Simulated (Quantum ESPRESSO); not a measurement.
# Energy-loss spectra of PbS (Galena) at finite momentum, part 2 of 2

What would EELS show for PbS (Galena) at finite q? The cell comes from an older database entry, whose edges can differ from later determinations, mostly by under a per cent.

Quantum ESPRESSO 7.5; DFT, PBE, plane waves with norm-conserving potentials (PseudoDojo), scalar-relativistic, Liouville-Lanczos linear response at finite momentum transfer.

So far. Step 2 (Ground state): There is a gap, 0.96 eV on this mesh (points off the mesh can give less).

The database entry behind the starting cell differs from later determinations by our own check (about 0.1 % short), so it need not match the best structure at ambient conditions.

## (4) Loss function, TDDFT (continued)

|q| = 0.30 Å⁻¹. The momentum lies along (1.00, 0.00, 0.00); sum at mesh points, not converged in k. The loss function −Im 1/ε(q,E), q = 0.30 Å⁻¹ by energy loss; read off at these points:

```csv
energy loss (eV),"loss function −Im 1/ε(q,E), q = 0.30 Å⁻¹"
0.0,0
2.0,0.00566
4.0,0.0173
6.0,0.151
8.0,0.247
10.0,0.408
12.0,0.826
14.0,1.56
14.6,1.63
16.0,1.35
18.0,0.909
20.0,0.790
22.0,0.776
24.0,0.670
26.0,0.531
28.0,0.431
30.0,0.343
32.0,0.257
34.0,0.192
36.0,0.162
38.0,0.166
40.0,0.203
```

The loss function −Im 1/ε(q,E), q = 0.30 Å⁻¹ has its highest peak at 14.6 eV.

## (5) Loss function, RPA

The inverse dielectric function at finite momentum is what electrons and inelastic X-rays measure.

The input, eels.in:

```
&lr_input
  prefix = 'x'
  outdir = './tmp'
  restart = .false.
/
&lr_control
  calculator = 'lanczos'
  itermax = 300
  q1 = 0.20026
  q2 = 0.0
  q3 = 0.0
  approximation = 'RPA_with_CLFE'
  pseudo_hermitian = .true.
/
```

The input, spectrum.in:

```
&lr_input
  prefix = 'x'
  outdir = './tmp'
  eels = .true.
  itermax0 = 300
  itermax = 20000
  extrapolation = 'osc'
  epsil = 0.02205
  units = 1
  start = 0.0
  end = 40
  increment = 0.08
/
```

On the command line:

```sh
mpirun -n 4 turbo_eels.x -nk 4 -in eels.in
turbo_spectrum.x -in spectrum.in
```

What it wrote:

```text
[banner, memory and clock lines left out]

     IMPORTANT: XC functional enforced from input :
     Exchange-correlation= PBE
                           (   1   4   3   4   0   0   0)
     Any further DFT definition will be discarded

     G-vector sticks info

     I. Timrov, N. Vast, R. Gebauer, and S. Baroni,
     Electron energy loss and inelastic x-ray scattering cross sections
     from time-dependent density-functional perturbation theory
     Phys. Rev. B 88, 064301 (2013); ibid. 91, 139901 (2015).

     I. Timrov, N. Vast, R. Gebauer, and S. Baroni,
[...]
Lanczos iteration:    299
     alpha(00000299)=  0.000000
     beta (00000299)= 34.995936
     gamma(00000299)= 34.995936
     z1=       1  0.000000000000000E+00  0.000000000000000E+00

     Lanczos iteration:    300
     alpha(00000300)=  0.000000
     beta (00000300)= 35.508374
     gamma(00000300)= 35.508374
     z1=       1 -0.598693557964466E-02 -0.709059806990620E-15
     End of Lanczos iterations

     Finished linear response calculation...

                                        0.00s GPU  (     150 calls)
                                        0.00s GPU  (    2700 calls)

     US routines

     EELS routines
                                        0.00s GPU  (     150 calls)
```

Elapsed: 6.7 min, on 4 MPI ranks of Arm Neoverse N1, shared host; peak memory 0.18 GiB.

This step gave:

| Quantity | Value |
| --- | --- |
| f-sum rule violated by | 54.41 % |
| centre of weight of the strongest loss peak in the window | 14.78 eV |

|q| = 0.30 Å⁻¹. The momentum lies along (1.00, 0.00, 0.00); sum at mesh points, not converged in k. Loss function −Im 1/ε(q,E), q = 0.30 Å⁻¹ against energy loss; read off at these points:

```csv
energy loss (eV),"loss function −Im 1/ε(q,E), q = 0.30 Å⁻¹"
0.0,0
1.0,0.00263
2.0,0.00565
3.0,0.00973
4.0,0.0169
5.0,0.0447
6.0,0.151
7.0,0.209
8.0,0.261
9.0,0.331
10.0,0.437
11.0,0.607
12.0,0.873
13.0,1.23
14.0,1.52
14.4,1.55
15.0,1.50
16.0,1.26
17.0,1.02
18.0,0.868
19.0,0.789
20.0,0.757
21.0,0.745
22.0,0.727
23.0,0.687
24.0,0.632
25.0,0.576
26.0,0.529
27.0,0.491
28.0,0.457
29.0,0.419
30.0,0.374
31.0,0.322
32.0,0.271
33.0,0.227
34.0,0.192
35.0,0.169
36.0,0.155
37.0,0.150
38.0,0.154
39.0,0.167
40.0,0.185
```

The centre of weight of the strongest loss peak goes from 14.9 to 14.8 eV, at about the same cost.

## (6) What came out

```yaml
centre_of_weight_of_the_strongest_loss_peak_in_the_window: 14.9 eV
centre_of_weight_of_the_strongest_loss_peak_in_the_window: 14.8 eV
```

**Reading.** The centre of weight of the loss peak changes by under 1 % in “loss function, RPA”. At q = 0.30 Å⁻¹ the loss function has distinct maxima near 14.6 eV. Heights and fine structure depend on the k-mesh and the broadening typed, and on the length of the Lanczos chain. Spin-orbit coupling is left out although heavy atoms are present. The window ends at 40 eV, and stronger loss can lie above it. Excitons are missing, and the PBE gap shifts the onset of loss.

[Machine, clock, banner and «Message from routine» lines are left out of the logs.]

[Logs are printed without paths, hosts, clocks, repeated set-up lines and the standing remarks that a program may print on its own settings, such as how far it seeks lower states.]

[Hosts, paths, dates, database ids (printed as entryN), source tags and the programs' standing remarks are cut or masked in the printed files.]
